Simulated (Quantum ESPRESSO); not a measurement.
## YS (Fm-3m): potentials for phonons

Wanted: the same phonon run on YS (Fm-3m) at several levels.

Main program and level: Quantum ESPRESSO 7.5; DFT LDA, scalar-relativistic, plane waves, PseudoDojo norm-conserving pseudopotentials.

This is a report of a sequence of runs, with most program output left out.

### 1. The starting structure

Symmetry: Fm-3m, No. 225, cubic system. Conventional cell: a = 5.487 Å, b = 5.487 Å, c = 5.487 Å, α = 90.00°, β = 90.00°, γ = 90.00°. Nearest to Y lie 6 S at 2.74 Å. Nearest to S lie 6 Y at 2.74 Å. Farther neighbours and most contacts between anions are not listed.

### 2. A probe with smearing

A cheap run with smearing and empty bands tells whether the crystal has a gap, which decides between fixed occupations and smearing later on.

probe.in reads:

```
&CONTROL
  calculation = 'scf'
  prefix      = 'x'
  outdir      = './tmp'
  pseudo_dir  = './pseudo'
  tprnfor     = .true.
  tstress     = .true.
  verbosity   = 'high'
/
&SYSTEM
  ibrav       = 0
  nat         = 2
  ntyp        = 2
  ecutwfc     = 72.0
  occupations = 'smearing'
  smearing    = 'gaussian'
  degauss     = 0.01
/
&ELECTRONS
  conv_thr         = 1.0d-07
  mixing_beta      = 0.7
  electron_maxstep = 100
/
ATOMIC_SPECIES
 Y      88.9058  Y.upf
 S      32.0600  S.upf
CELL_PARAMETERS angstrom
     0.000000000    2.743650000    2.743650000
     2.743650000    0.000000000    2.743650000
     2.743650000    2.743650000    0.000000000
ATOMIC_POSITIONS crystal
 Y      0.500000000   0.500000000   0.500000000
 S      0.000000000   0.000000000   0.000000000
K_POINTS automatic
 6 6 6 0 0 0
```

On the command line:

```sh
OMP_NUM_THREADS=1 mpirun -n 4 pw.x -nk 4 -in probe.in > probe.out
```

Run time: 5 s. Hardware: 4 MPI ranks of Arm Neoverse N1, shared host; 20 s of CPU time.

Read from the output:

| Item | Value |
| --- | --- |
| volume per atom | 20.65 Å³ |
| pressure | -3.968 GPa |
| gap on the k-mesh | 0 eV |

No gap opens on this mesh, so smearing is kept; the start stands at -4.0 GPa.

### 3. Relaxing the cell and atoms

The relaxation runs at a cutoff a fifth above that of the response, since stress converges more slowly with the basis than frequencies do. Forces and stress are brought to rest with tight thresholds.

relax.in reads:

```
&CONTROL
  calculation   = 'vc-relax'
  prefix        = 'x'
  outdir        = './tmp'
  pseudo_dir    = './pseudo'
  tprnfor       = .true.
  tstress       = .true.
  forc_conv_thr = 2.0d-05
  etot_conv_thr = 1.0d-07
  nstep         = 40
/
&SYSTEM
  ibrav       = 0
  nat         = 2
  ntyp        = 2
  ecutwfc     = 86
  occupations = 'smearing'
  smearing    = 'mv'
  degauss     = 0.02
/
&ELECTRONS
  conv_thr         = 1.0d-11
  mixing_beta      = 0.7
  electron_maxstep = 100
/
&IONS
/
&CELL
  press_conv_thr = 0.2
/
ATOMIC_SPECIES
 Y      88.9058  Y.upf
 S      32.0600  S.upf
CELL_PARAMETERS angstrom
     0.000000000    2.743650000    2.743650000
     2.743650000    0.000000000    2.743650000
     2.743650000    2.743650000    0.000000000
ATOMIC_POSITIONS crystal
 Y      0.500000000   0.500000000   0.500000000
 S      0.000000000   0.000000000   0.000000000
K_POINTS automatic
 12 12 12 0 0 0
```

On the command line:

```sh
OMP_NUM_THREADS=1 mpirun -n 4 pw.x -nk 4 -in relax.in > relax.out
```

The job ended after 3.1 min (4 MPI ranks; 13 min of CPU time).

The steps of the relaxation:

```
step  energy less that of the first step (eV)  largest force (eV/Å)  pressure (GPa)  volume (Å³)
   1                                   0.0000                0.0000           -3.92        41.31
   2                                  -0.0152                0.0000           -1.97        40.49
   3                                  -0.0198                0.0000            0.14        39.69
   4                                  -0.0198                0.0000            0.00        39.74
   5                                  -0.0198                0.0000            0.00        39.74
   6                                  -0.0198                0.0000            0.00        39.74
```

```
conventional cell, symmetrised  before  after  change
                         a (Å)   5.487  5.417  -1.3 %
                         b (Å)   5.487  5.417  -1.3 %
                         c (Å)   5.487  5.417  -1.3 %
              volume (Å³/atom)   20.65  19.87  -3.8 %
```

The relaxed structure:

```
Y S
1.0
     0.00000    2.70855    2.70855
     2.70855    0.00000    2.70855
     2.70855    2.70855    0.00000
Y S
1 1
Direct
  0.50000 0.50000 0.50000
  0.00000 0.00000 0.00000
```

The last row of the table of steps is pw.x's closing run on a basis chosen anew for the final cell, so its energy can jump.

This step gave:

- volume per atom: 19.87 Å³
- pressure: -0.001 GPa

The volume changes by -3.8 % from the cell with which this run began.

### 4. Self-consistent run for the response

Perturbation theory inherits every error of the wavefunctions, so the threshold is set near the limit of the arithmetic. Smearing stays on, as the first look found no gap above 0.3 eV.

scf.in reads:

```
&CONTROL
  calculation = 'scf'
  prefix      = 'x'
  outdir      = './tmp'
  pseudo_dir  = './pseudo'
  tprnfor     = .true.
  tstress     = .true.
/
&SYSTEM
  ibrav       = 0
  nat         = 2
  ntyp        = 2
  ecutwfc     = 72.0
  occupations = 'smearing'
  smearing    = 'mv'
  degauss     = 0.02
/
&ELECTRONS
  conv_thr         = 1.0d-12
  mixing_beta      = 0.7
  electron_maxstep = 100
/
ATOMIC_SPECIES
 Y      88.9058  Y.upf
 S      32.0600  S.upf
CELL_PARAMETERS angstrom
     0.000000000    2.708549388    2.708549388
     2.708549388    0.000000000    2.708549388
     2.708549388    2.708549388    0.000000000
ATOMIC_POSITIONS crystal
 Y      0.500000000   0.500000000   0.500000000
 S      0.000000000   0.000000000   0.000000000
K_POINTS automatic
 12 12 12 0 0 0
```

On the command line:

```sh
OMP_NUM_THREADS=1 mpirun -n 4 pw.x -nk 4 -in scf.in > scf.out
```

Wall time 24 s (4 MPI ranks); 98 s of CPU time.

Read from the output:

```
pressure : -0.015 GPa
```

The cell stands at -0.015 GPa, close enough for phonons.

### 5. Zone-centre response

At q = 0 one unit cell holds all displacements; symmetry groups them into irreducible representations that are solved one by one. With smeared occupations no response to a homogeneous field can be asked.

ph.in reads:

```
phonons
&INPUTPH
  prefix       = 'x'
  outdir       = './tmp'
  fildyn       = 'g.dyn'
  tr2_ph       = 1.0d-18
  alpha_mix(1) = 0.4
  nmix_ph      = 8
/
0.000000000000 0.000000000000 0.000000000000
```

On the command line:

```sh
OMP_NUM_THREADS=1 mpirun -n 4 ph.x -nk 4 -in ph.in > ph.out
```

Wall time 4 min (4 MPI ranks); 16 min of CPU time.

This step gave:

```yaml
largest_acoustic_frequency_at_the_zone_centre_before_the_sum_rule: 1.31 cm⁻¹
highest_optical_zone_centre_mode_no_lo_to_term: 309.0 cm⁻¹
lowest_optical_zone_centre_mode: 309.0 cm⁻¹
```

The acoustic modes at Γ come out as far as 1.3 cm⁻¹ from zero, where they should vanish, a small numerical error.

### 6. Modes with the sum rule

A rigid shift of the crystal must cost nothing, but grids and finite bases break this; the acoustic sum rule is imposed before the matrix is diagonalised again.

dynmat.in reads:

```
&INPUT
  fildyn = 'g.dyn'
  asr    = 'simple'
  fileig = 'dynmat.eig'
/
```

On the command line:

```sh
dynmat.x -in dynmat.in > dynmat.out
```

Wall time 0.49 s (1 thread).

Unit eigenvectors of the mass-weighted matrix after the sum rule; no LO-TO term. Modes at Γ, with each element's share of the kinetic energy:

```
mode  frequency (cm⁻¹)  symmetry  Y %  S %
   1               0.0  acoustic   73   27
   2               0.0  acoustic   73   27
   3               0.0  acoustic   73   27
   4             309.0       T1u   27   73
   5             309.0       T1u   27   73
   6             309.0       T1u   27   73
```

Displacements in mode 5 (309.0 cm⁻¹), the largest set to 1:
```
Y1   0.00  0.00 -0.36
S2   0.00  0.00  1.00
```

The rule moves no optical mode by more than 0.1 cm⁻¹.

### 7. Relaxing the cell and atoms, LDA, GBRV ultrasoft

Each level has its own equilibrium cell, and frequencies belong to that cell.

The potential files change with the level, under the same file names as before.

This step: DFT LDA, scalar-relativistic, plane waves, GBRV ultrasoft pseudopotentials (Quantum ESPRESSO 7.5).

relax.in: that of step 3 with these lines changed.

```diff
@@ -15,3 +15,4 @@
   ntyp        = 2
-  ecutwfc     = 86
+  ecutwfc     = 48
+  ecutrho     = 288.0
   occupations = 'smearing'
@@ -34,5 +35,5 @@
 CELL_PARAMETERS angstrom
-     0.000000000    2.743650000    2.743650000
-     2.743650000    0.000000000    2.743650000
-     2.743650000    2.743650000    0.000000000
+     0.000000000    2.708549388    2.708549388
+     2.708549388    0.000000000    2.708549388
+     2.708549388    2.708549388    0.000000000
 ATOMIC_POSITIONS crystal
```

On the command line:

```sh
OMP_NUM_THREADS=1 mpirun -n 4 pw.x -nk 4 -in relax.in > relax.out
```

Wall time 23 s (4 MPI ranks).

The run stopped without converging: the BFGS search stopped short of its thresholds.

Forces and stress had fallen to the noise beside the minimum, so the last cell was taken on.

Over 4 steps the volume went from 19.87 to 19.86 Å³ an atom and the energy fell by -0.00905 meV an atom.

### 8. Self-consistent run for the response, LDA, GBRV ultrasoft

scf.in: that of step 4 with these lines changed.

```diff
@@ -12,3 +12,4 @@
   ntyp        = 2
-  ecutwfc     = 72.0
+  ecutwfc     = 40.0
+  ecutrho     = 240.0
   occupations = 'smearing'
@@ -26,5 +27,5 @@
 CELL_PARAMETERS angstrom
-     0.000000000    2.708549388    2.708549388
-     2.708549388    0.000000000    2.708549388
-     2.708549388    2.708549388    0.000000000
+     0.000000000    2.708292651    2.708292651
+     2.708292651    0.000000000    2.708292651
+     2.708292651    2.708292651    0.000000000
 ATOMIC_POSITIONS crystal
```

On the command line:

```sh
OMP_NUM_THREADS=1 mpirun -n 4 pw.x -nk 4 -in scf.in > scf.out
```

Wall time 15 s (4 MPI ranks); 58 s of CPU time.

Numbers from this step:

```
volume per atom : 19.86 Å³
pressure        : -0.08900 GPa
```

### 9. Zone-centre response, LDA, GBRV ultrasoft

It starts from a fresh copy of the ground state of step 8.

ph.in is that of step 5.

On the command line:

```sh
OMP_NUM_THREADS=1 mpirun -n 4 ph.x -nk 4 -in ph.in > ph.out
```

Elapsed: 2.7 min, on 4 MPI ranks.

Numbers from this step:

- largest acoustic frequency at the zone centre before the sum rule: -6.22 cm⁻¹
- highest optical zone-centre mode (no LO-TO term): 309.3 cm⁻¹
- lowest optical zone-centre mode: 309.3 cm⁻¹

The acoustic modes at Γ come out as far as 6.2 cm⁻¹ from zero, where they should vanish, a small numerical error.

### 10. Zone-centre analysis, LDA, GBRV ultrasoft

dynmat.in is that of step 6.

On the command line:

```sh
dynmat.x -in dynmat.in > dynmat.out
```

Wall time 0.48 s (1 thread).

Numbers from this step:

* highest optical zone-centre mode (no LO-TO term): 309.4 cm⁻¹
* lowest optical zone-centre mode: 309.4 cm⁻¹

Unit eigenvectors of the mass-weighted matrix after the sum rule; no LO-TO term. The modes at Γ (shares of kinetic energy by element, %):

```
mode  frequency (cm⁻¹)  symmetry  Y %  S %
   1               0.0  acoustic   73   27
   2               0.0  acoustic   73   27
   3               0.0  acoustic   73   27
   4             309.4       T1u   27   73
   5             309.4       T1u   27   73
   6             309.4       T1u   27   73
```

With LDA and GBRV ultrasoft the highest optical mode lies at 309 cm⁻¹, +0.1 % from the first level, in a cell of the same volume.

### 11. All levels side by side

Simple sum rule. Levels:

```
functional                  potentials  ecutwfc (Ry)    k mesh  volume (Å³/atom)  pressure (GPa)  gap (eV)  optical mode 1 (cm⁻¹)  optical mode 2 (cm⁻¹)  optical mode 3 (cm⁻¹)  mean ε∞  CPU time (s)
       LDA  PseudoDojo norm-conserving            72  12x12x12             19.87           -0.01         0                    309                    309                    309        –          1054
       LDA              GBRV ultrasoft            40  12x12x12             19.86           -0.09         0                  309.4                  309.4                  309.4        –           696
```

### 12. Outcome

```yaml
space_group_after_relaxation: Fm-3m
volume_per_atom: 19.9 Å³
highest_optical_zone_centre_mode_no_lo_to_term: 309.0 cm⁻¹
imaginary_optical_modes_at_the_zone_centre_first_level_no_q_mesh_in_this_session: none
highest_listed_optical_mode_lda_with_pseudodojo_nc: 309.0 cm⁻¹
highest_listed_optical_mode_lda_with_gbrv_ultrasoft: 309.4 cm⁻¹
```

In words: Counted from their means, the levels span 0.0 % in volume and 0.1 % in the highest listed mode, with one functional throughout. At the LDA level the optical modes of YS (Fm-3m) at the zone centre lie at 309 cm⁻¹. These are harmonic frequencies at zero temperature: anharmonic shifts and linewidths and thermal expansion are left out. In a metal the frequencies hang on the k mesh and the smearing, most of all near Kohn anomalies. The runs are without spin polarisation, although the cell has an odd electron count or an open d or f shell, so a magnetic state was not tested. The LDA runs differ in the fit of the correlation energy, Perdew-Zunger in some and Perdew-Wang in others.

[Host names and launcher messages were left out of these logs when they were recorded.]

[Logs are printed without paths, hosts, clocks, repeated set-up lines and the standing remarks that a program may print on its own settings, such as how far it seeks lower states.]

[Hosts, paths, dates, database ids (printed as entryN), source tags and the programs' standing remarks are cut or masked in the printed files.]
